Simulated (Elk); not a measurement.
## BaF2 (Frankdicksonite): optical spectrum from first principles

Aim: the dielectric function of BaF2 (Frankdicksonite), and the optical constants that follow from it.

Program: Elk 11.2.3 (patched build). Level of theory: DFT, PBE, all-electron APW+lo, Dirac cores, scalar-relativistic bands, independent-particle optical response without local fields. Results are calculated unless marked as measured.

## 1. Starting point

Symmetry: Fm-3m, No. 225, cubic system. The conventional cell has a = 6.200 Å, b = 6.200 Å, c = 6.200 Å, α = 90.00°, β = 90.00°, γ = 90.00°. Nearest to Ba lie 8 F at 2.68 Å. Nearest to F lie 4 Ba at 2.68 Å. Farther neighbours and most contacts between anions are not listed.

## 2. Ground state

First the ground state: is it a metal or has it a gap?

This step: DFT, PBE, all-electron APW+lo, Dirac cores, scalar-relativistic bands, ground state (Elk 11.2.3 (patched build)).

Input file elk.in:

```
tasks
  0
  120

xctype
  20

nempty
  10

lorbcnd
  .true.

rgkmax
  7.0

swidth
  0.0018375

maxscl
  100

epsengy
  1e-05

sppath
  './'

avec
  0.000000000000 5.858245472646 5.858245472646
  5.858245472646 0.000000000000 5.858245472646
  5.858245472646 5.858245472646 0.000000000000

atoms
  2
  'Ba.in'
  1
  0.000000000000 0.000000000000 0.000000000000   0.000 0.000 0.000
  'F.in'
  2
  0.750000000000 0.750000000000 0.750000000000   0.000 0.000 0.000
  0.250000000000 0.250000000000 0.250000000000   0.000 0.000 0.000

ngridk
  8 8 8
```

On the command line:

```
$ OMP_NUM_THREADS=4 elk
```

Numbers of over 12 decimals in the logs are rounded to 6 here.

The program printed:

```text
┌─────────────────────────┐
│ Elk code version 11.2.3 │
└─────────────────────────┘

All units are atomic (Hartree, Bohr, etc.)

┌─────────────────────────────────────────────────┐
│ Ground-state run starting from atomic densities │
└─────────────────────────────────────────────────┘

Lattice vectors :
   0.000000000       5.858245473       5.858245473
   5.858245473       0.000000000       5.858245473
   5.858245473       5.858245473       0.000000000

Reciprocal lattice vectors :
 -0.5362685241      0.5362685241      0.5362685241
  0.5362685241     -0.5362685241      0.5362685241
  0.5362685241      0.5362685241     -0.5362685241

Unit cell volume      :    402.0987216
Brillouin zone volume :   0.6168888387

Muffin-tin inner radius fraction :   0.1000000000E-01

Nuclei treated as point charges

Species : 1 (Ba)
 parameters loaded from : Ba.in
 name : barium
 nuclear charge    :   -56.00000000
 electronic charge :    56.00000000
 atomic mass :    250331.8071
 muffin-tin radius :    2.800000000
 number of radial points in muffin-tin :   1393
 inner part over the whole radius :   0.9950032293E-02
 number on inner part of muffin-tin    :    996
 approximate nuclear radius :   0.9171481901E-04
 number of mesh points to nuclear radius :    504
 atomic positions (lattice), magnetic fields (Cartesian) :
  1 :   0.00000000  0.00000000  0.00000000    0.00000000  0.00000000  0.00000000

Species : 2 (F)
 parameters loaded from : F.in
 name : fluorine
 nuclear charge    :   -9.000000000
 electronic charge :    9.000000000
 atomic mass :    34631.97045
 muffin-tin radius :    2.000000000
 number of radial points in muffin-tin :    593
 inner part over the whole radius :   0.9949055222E-02
 number on inner part of muffin-tin    :    410
 approximate nuclear radius :   0.5278478738E-04
 number of mesh points to nuclear radius :    175
 atomic positions (lattice), magnetic fields (Cartesian) :
  1 :  -0.25000000 -0.25000000 -0.25000000    0.00000000  0.00000000  0.00000000
  2 :   0.25000000  0.25000000  0.25000000    0.00000000  0.00000000  0.00000000

Total number of atoms per unit cell :    3
Total muffin-tin volume :    158.9729659
 ratio of muffin-tin to unit cell volume :   0.3953580484

Spin treatment :
 spin-unpolarised

Number of Bravais lattice symmetries :   48
Number of crystal symmetries         :   48
Crystal has inversion symmetry
Real symmetric eigensolver will be used

k-point grid :      8     8     8
k-point offset :    0.000000000       0.000000000       0.000000000
k-point set is reduced with full crystal symmetry group
Total number of k-points :       29

Muffin-tin radius times maximum |G+k| :    7.000000000
 using average radius
Maximum |G+k| for APW functions       :    3.088235294
Maximum (1/2)|G+k|²                   :    4.768598616
Maximum |G| for potential and density :    12.00000000
Constant for pseudocharge density :    8
 order of it for each species :   15  15
 order of it for pair densities of each species (exact exchange by exxq0 0: 15) :   15   6
Radial integration step length :    1

G-vector grid sizes :     32    32    32
Number of G-vectors :    11791

Maximum angular momentum used for
 APW functions            :    8
 outer part of muffin-tin :    6
 inner part of muffin-tin :    2

Total nuclear charge    :   -74.00000000
Total core charge       :    40.00000000
Total valence charge    :    34.00000000
Total excess charge     :    0.000000000
Total electronic charge :    74.00000000

Effective Wigner radius, rₛ :    1.090613295

Number of empty states         :     30
Total number of valence states :     48
Total number of core states    :     40

Conduction state local-orbitals added automatically
Third-order local-orbitals added for an l without core states : F
Total number of local-orbitals :    181

Exchange-correlation functional :     20     0     0
 Perdew-Burke-Ernzerhof, Phys. Rev. Lett. 77, 3865 (1996)
 gradient requirement :    1
 generalised gradient approximation (GGA)

Smearing type :    3
 Fermi-Dirac
Smearing width :   0.1837500000E-02
Effective electronic temperature (K) :    580.2366081

Mixing type :    3
 Broyden mixing, J. Phys. A: Math. Gen. 17, L317 (1984)

Kohn-Sham potential initialised from atomic data

┌──────────────────────────────┐
│ Self-consistent loop started │
└──────────────────────────────┘

┌─────────────────┐
│ Loop number : 1 │
└─────────────────┘

Energies :
 Fermi                       :    -0.159548
 sum of occupied eigenvalues :     -5121.4137365699
 electron kinetic            :      8890.8443638123
 core electron kinetic       :      8572.7668603409
 Coulomb                     :     -17010.835696183
 Coulomb potential           :     -13714.928510476
 nuclear-nuclear             :     -721.80803902156
 electron-nuclear            :     -18875.893738016
 Hartree                     :      2586.8660808547
 Madelung                    :     -10153.371440945
 xc potential                :     -297.32958990598
 exchange                    :     -216.06993330779
 correlation                 :     -3.671947
 electron entropic           :    -0.46121110280471E-11
 total energy                :     -8339.7332130668

Density of states at Fermi energy :   0.5443283890E-07
 (states/Hartree/unit cell)

Estimated indirect band gap :   0.3127658736
 from k-point 17 to k-point 1
Estimated direct band gap   :   0.3178064434
 at k-point 1

Charges :
 core                        :    40.00000000
 valence                     :    34.00000000
 interstitial                :    1.993869845
 muffin-tins (core leakage)
  species : 1 (Ba)
   atom 1                    :    53.53365427     (  0.5127128802E-05)
  species : 2 (F)
   atom 1                    :    9.236237944     ( -0.2954245386E-06)
   atom 2                    :    9.236237944     ( -0.2954245386E-06)
 total in muffin-tins        :    72.00613016
 total calculated charge     :    73.99986035
 total charge                :    74.00000000
 error                       :   0.1396460154E-03

┌─────────────────┐
│ Loop number : 2 │
└─────────────────┘

Energies :
 Fermi                       :    -0.156449
 sum of occupied eigenvalues :     -5121.3152967670
 electron kinetic            :      8890.4473520075
 core electron kinetic       :      8572.5820176155
 Coulomb                     :     -17010.777683588
 Coulomb potential           :     -13714.887550396
 nuclear-nuclear             :     -721.80803902156
 electron-nuclear            :     -18875.816479996
 Hartree                     :      2586.8468354291
 Madelung                    :     -10153.333908390
 xc potential                :     -296.87509837832
 exchange                    :     -216.05842113910
 correlation                 :     -3.671887
 electron entropic           :    -0.46104559950375E-11
 total energy                :     -8340.0606395126

Density of states at Fermi energy :   0.5443279785E-07
 (states/Hartree/unit cell)

Estimated indirect band gap :   0.3110681121
 from k-point 17 to k-point 1
Estimated direct band gap   :   0.3160405290
 at k-point 1

Charges :
 core                        :    40.00000000
 valence                     :    34.00000000
 interstitial                :    2.000552095
 muffin-tins (core leakage)
  species : 1 (Ba)
   atom 1                    :    53.53708199     (  0.5124781339E-05)
  species : 2 (F)
   atom 1                    :    9.231182958     ( -0.2954244458E-06)
   atom 2                    :    9.231182958     ( -0.2954244458E-06)
 total in muffin-tins        :    71.99944791
 total calculated charge     :    73.99986075
 total charge                :    74.00000000
 error                       :   0.1392492340E-03

RMS change in Kohn-Sham potential (target) :   0.9343282791     (  0.1000000000E-05)
Absolute change in total energy (target)   :   0.3274264459     (  0.1000000000E-04)

[... 14 loops left out ...]

┌──────────────────┐
│ Loop number : 17 │
└──────────────────┘

Energies :
 Fermi                       :     0.57017648137152E-01
 sum of occupied eigenvalues :     -5110.7112971783
 electron kinetic            :      8888.0400251288
 core electron kinetic       :      8572.3734010453
 Coulomb                     :     -17008.172309066
 Coulomb potential           :     -13712.787019290
 nuclear-nuclear             :     -721.80803902156
 electron-nuclear            :     -18872.490707243
 Hartree                     :      2586.1264371979
 Madelung                    :     -10151.778799421
 xc potential                :     -285.96430301699
 exchange                    :     -215.61157679358
 correlation                 :     -3.669920
 electron entropic           :    -0.45434392023640E-11
 total energy                :     -8339.4137805030

Density of states at Fermi energy :   0.5443018369E-07
 (states/Hartree/unit cell)

Estimated indirect band gap :   0.2520901613
 from k-point 17 to k-point 1
Estimated direct band gap   :   0.2557186453
 at k-point 1

Charges :
 core                        :    40.00000000
 valence                     :    34.00000000
 interstitial                :    2.267443218
 muffin-tins (core leakage)
  species : 1 (Ba)
   atom 1                    :    53.69680368     (  0.5059456029E-05)
  species : 2 (F)
   atom 1                    :    9.017876550     ( -0.2954231038E-06)
   atom 2                    :    9.017876550     ( -0.2954231038E-06)
 total in muffin-tins        :    71.73255678
 total calculated charge     :    73.99987154
 total charge                :    74.00000000
 error                       :   0.1284636270E-03

RMS change in Kohn-Sham potential (target) :   0.7191527904E-08 (  0.1000000000E-05)
Absolute change in total energy (target)   :   0.5385381883E-05 (  0.1000000000E-04)

Convergence targets achieved

┌──────────────────┐
│ Loop number : 18 │
└──────────────────┘

Energies :
 Fermi                       :     0.57017652099207E-01
 sum of occupied eigenvalues :     -5110.7112970049
 electron kinetic            :      8888.0400253032
 core electron kinetic       :      8572.3734011559
 Coulomb                     :     -17008.172309096
 Coulomb potential           :     -13712.787019292
 nuclear-nuclear             :     -721.80803902156
 electron-nuclear            :     -18872.490707264
 Hartree                     :      2586.1264371896
 Madelung                    :     -10151.778799450
 xc potential                :     -285.96430301617
 exchange                    :     -215.61157679513
 correlation                 :     -3.669920
 electron entropic           :    -0.45434392023640E-11
 total energy                :     -8339.4137803592

Density of states at Fermi energy :   0.5443018360E-07
 (states/Hartree/unit cell)

Estimated indirect band gap :   0.2520901591
 from k-point 17 to k-point 1
Estimated direct band gap   :   0.2557186433
 at k-point 1

Charges :
 core                        :    40.00000000
 valence                     :    34.00000000
 interstitial                :    2.267443211
 muffin-tins (core leakage)
  species : 1 (Ba)
   atom 1                    :    53.69680369     (  0.5059456889E-05)
  species : 2 (F)
   atom 1                    :    9.017876551     ( -0.2954230243E-06)
   atom 2                    :    9.017876551     ( -0.2954230243E-06)
 total in muffin-tins        :    71.73255679
 total calculated charge     :    73.99987154
 total charge                :    74.00000000
 error                       :   0.1284636328E-03

┌──────────────────────────────┐
│ Self-consistent loop stopped │
└──────────────────────────────┘

Wrote STATE.OUT
```

Elapsed: 14 s, on 4 threads of Arm Neoverse V1, shared host; peak memory 0.12 GiB; 41 s of CPU time.

This step gave:

| Property | Result |
| --- | --- |
| total energy | -8339 Ha |
| Fermi energy | 1.552 eV |
| DOS at the Fermi level | 2.00e-9 states/eV/cell |
| gap on the k-mesh | 6.860 eV |
| direct gap on the mesh | 6.958 eV |

There is a gap, 6.86 eV on this mesh (points off the mesh can give less), so no carriers' term is needed.

## 3. Independent particles

The spectrum is a sum over vertical transitions between filled and empty bands at the fixed density, so many empty bands are needed.

This step: DFT, PBE, all-electron APW+lo, Dirac cores, scalar-relativistic bands, independent-particle optical response without local fields (Elk 11.2.3 (patched build)).

elk.in, as its differences from that of step 2:

```diff
@@ -1,4 +1,6 @@
 tasks
-  0
-  120
+  121
+
+optcomp
+  1 1
 
@@ -17,9 +19,7 @@
 swidth
-  0.0018375
+  0.0055124
 
-maxscl
-  100
-
-epsengy
-  1e-05
+wplot
+  400 100 0
+  0.0 0.51449
```

On the command line:

```
$ OMP_NUM_THREADS=4 elk
```

The program printed:

```text
┌─────────────────────────────────┐
│ Elk code version 11.2.3 started │
└─────────────────────────────────┘

Info(readinput): the functional depends on the density's gradient
 muffin-tin radial points multiplied by    2.00000
 (not where nrmtscf is given)

┌────────────────────┐
│ Current task : 121 │
└────────────────────┘

Info(dielectric):
 dielectric tensor written to EPSILON_ij.OUT
 optical conductivity written to SIGMA_ij.OUT
 for components
  i = 1, j = 1

┌──────────────────┐
│ Elk code stopped │
└──────────────────┘
```

The job ended after 1.4 s (4 threads; peak memory 0.04 GiB).

This step gave:

* electronic dielectric constant ε∞, mean over x, y and z (by symmetry where fewer were run): 2.454
* main peak of Im epsilon, first axis: 9.904 eV

The Im ε, E ∥ x has structure finer than the step of the table below, so its rows give means over 0.5 eV, whole bins alone (the curve runs from 0 to 14.0 eV). Peaks (eV: height): 9.90: 4.16, 11.90: 2.60, 13.51: 1.69.

Values under the direct gap are tails of Lorentzian lines. Table of Im ε, E ∥ x by photon energy; means over each step:

photon energy (eV), Im ε, E ∥ x and a bar:
```
      0.5       0.00 
      1.0       0.00 
      1.5       0.00 
      2.0       0.01 
      2.5       0.01 
      3.0       0.01 
      3.5       0.01 
      4.0       0.02 
      4.5       0.02 
      5.0       0.03 
      5.5       0.03 
      6.0       0.05 
      6.5       0.07 #
      7.0       0.19 #
      7.5       0.47 ####
      8.0       0.85 #######
      8.5       1.09 #########
      9.0       1.59 #############
      9.5       2.85 #######################
     10.0       3.80 ##############################
     10.5       3.30 ##########################
     11.0       2.35 ###################
     11.5       1.77 ##############
     12.0       2.30 ##################
     12.5       1.45 ###########
     13.0       1.06 ########
     13.5       1.53 ############
```

Re ε, E ∥ x against photon energy:

photon energy (eV), Re ε, E ∥ x and a bar from the least value:
```
      0.0       2.45 #############
      0.5       2.46 #############
      1.0       2.46 #############
      1.5       2.48 #############
      2.0       2.49 #############
      2.5       2.52 ##############
      3.0       2.55 ##############
      3.5       2.59 ##############
      4.0       2.63 ###############
      4.5       2.69 ###############
      5.0       2.77 ################
      5.5       2.86 #################
      6.0       2.99 ##################
      6.5       3.17 ###################
      7.0       3.45 #####################
      7.5       3.58 #######################
      8.0       3.81 ########################
      8.5       3.90 #########################
      9.0       4.02 ##########################
      9.5       4.47 ##############################
     10.0       2.33 ############
     10.5       1.69 #######
     11.0       0.93 
     11.5       1.54 #####
     12.0       0.97 #
     12.5       0.89 
     13.0       1.39 ####
     13.5       1.51 #####
```

Refractive index n and extinction k against photon energy:

```tsv
photon energy (eV)	n	k
0.0	1.57	0
0.5	1.57	4.6e-4
1.0	1.57	9.2e-4
1.5	1.57	0.00141
2.0	1.58	0.00194
2.5	1.59	0.00253
3.0	1.60	0.00319
3.5	1.61	0.00396
4.0	1.62	0.00489
4.5	1.64	0.00605
5.0	1.66	0.00757
5.5	1.69	0.00970
6.0	1.73	0.0130
6.5	1.78	0.0197
7.0	1.86	0.0476
7.5	1.89	0.114
8.0	1.97	0.236
8.5	1.99	0.278
9.0	2.05	0.416
9.5	2.22	0.690
10.0	1.85	1.05
10.5	1.64	0.995
11.0	1.30	0.875
11.5	1.37	0.586
12.0	1.34	0.913
12.5	1.14	0.642
13.0	1.24	0.396
13.5	1.37	0.615
```

Values under the direct gap are tails of Lorentzian lines. The loss function −Im 1/ε at q → 0, E ∥ x by energy loss; read off at these points:

energy loss (eV), loss function −Im 1/ε at q → 0, E ∥ x and a bar:
```
     0.00      0.000 
     0.50      0.000 
     1.00      0.000 
     1.50      0.001 
     2.00      0.001 
     2.50      0.001 
     3.00      0.002 
     3.50      0.002 
     4.00      0.002 
     4.50      0.003 
     5.00      0.003 
     5.50      0.004 
     6.00      0.005 
     6.50      0.007 
     7.00      0.015 #
     7.50      0.033 ##
     8.00      0.060 ####
     8.50      0.067 ####
     9.00      0.089 #####
     9.50      0.104 ######
    10.00      0.190 ###########
    10.50      0.242 ##############
    11.00      0.375 ######################
    11.27      0.401 ########################
    11.50      0.324 ###################
    12.00      0.352 #####################
    12.50      0.499 #############################
    12.64      0.508 ##############################
    13.00      0.340 ####################
    13.50      0.330 ###################
    13.76      0.411 ########################
```

The reflectivity at normal incidence, E ∥ x has structure finer than the step of the table below, so its rows give means over 0.5 eV, whole bins alone (the curve runs from 0 to 14.0 eV). Peaks (eV: height): 9.90: 20.6, 11.97: 15.1, 13.54: 8.68.

Table of reflectivity at normal incidence, E ∥ x by photon energy; means over each step:

```tsv
photon energy (eV)	reflectivity at normal incidence, E ∥ x (%)
0.5	4.88
1.0	4.92
1.5	4.97
2.0	5.04
2.5	5.14
3.0	5.27
3.5	5.44
4.0	5.64
4.5	5.89
5.0	6.21
5.5	6.61
6.0	7.15
6.5	7.91
7.0	9.10
7.5	10.0
8.0	11.1
8.5	11.8
9.0	13.6
9.5	17.6
10.0	19.4
10.5	18.0
11.0	14.5
11.5	9.29
12.0	13.9
12.5	8.60
13.0	4.81
13.5	7.79
```

Optical constants at common wavelengths, from n + ik = √ε:

```tsv
wavelength (nm)	n	k	R (%)	1/α
1550	1.57	0.001	4.9	168 µm
800	1.57	0.001	5.0	43 µm
633	1.58	0.002	5.0	27 µm
405	1.60	0.003	5.3	9.8 µm
365	1.61	0.004	5.4	7.7 µm
308	1.62	0.005	5.6	5.0 µm
193	1.77	0.018	7.8	843 nm
```

Below the direct gap, k and the depth come from the tails of the Lorentzian lines, not from transitions.

## 4. Summary of results

| Item | Value |
| --- | --- |
| electronic dielectric constant ε∞, mean over x, y and z (by symmetry where fewer were run) (independent particles) | 2.45 |
| main peak of Im epsilon, first axis | 9.90 eV |

At this level (PBE, independent particles) BaF2 has ε∞ = 2.45 and n = 1.57 at 1550 nm, and Im ε peaks at 9.9 eV. On the mesh the gap is 6.86 eV and the least direct gap 6.96 eV, so on this mesh the band edges lie at different points. Distinct maxima of Im ε, read by a parabola through the highest points, lie at 9.90 eV (4.2), 11.91 eV (2.6) and 13.51 eV (1.7). Excitons and phonon-assisted transitions are missing, and so are local fields; PBE gaps are as a rule too small, which pulls the onset down and ε∞ up. Spin-orbit coupling is left out although heavy atoms are present. The sum runs over mesh points, so small or evenly spaced maxima can still be ripples of the mesh.

[Machine, clock and banner lines and Python warnings are left out of the logs.]

[Logs are printed without paths, hosts, clocks, repeated set-up lines and the standing remarks that a program may print on its own settings, such as how far it seeks lower states.]

[Hosts, paths, dates, database ids (printed as entryN), source tags and the programs' standing remarks are cut or masked in the printed files.]
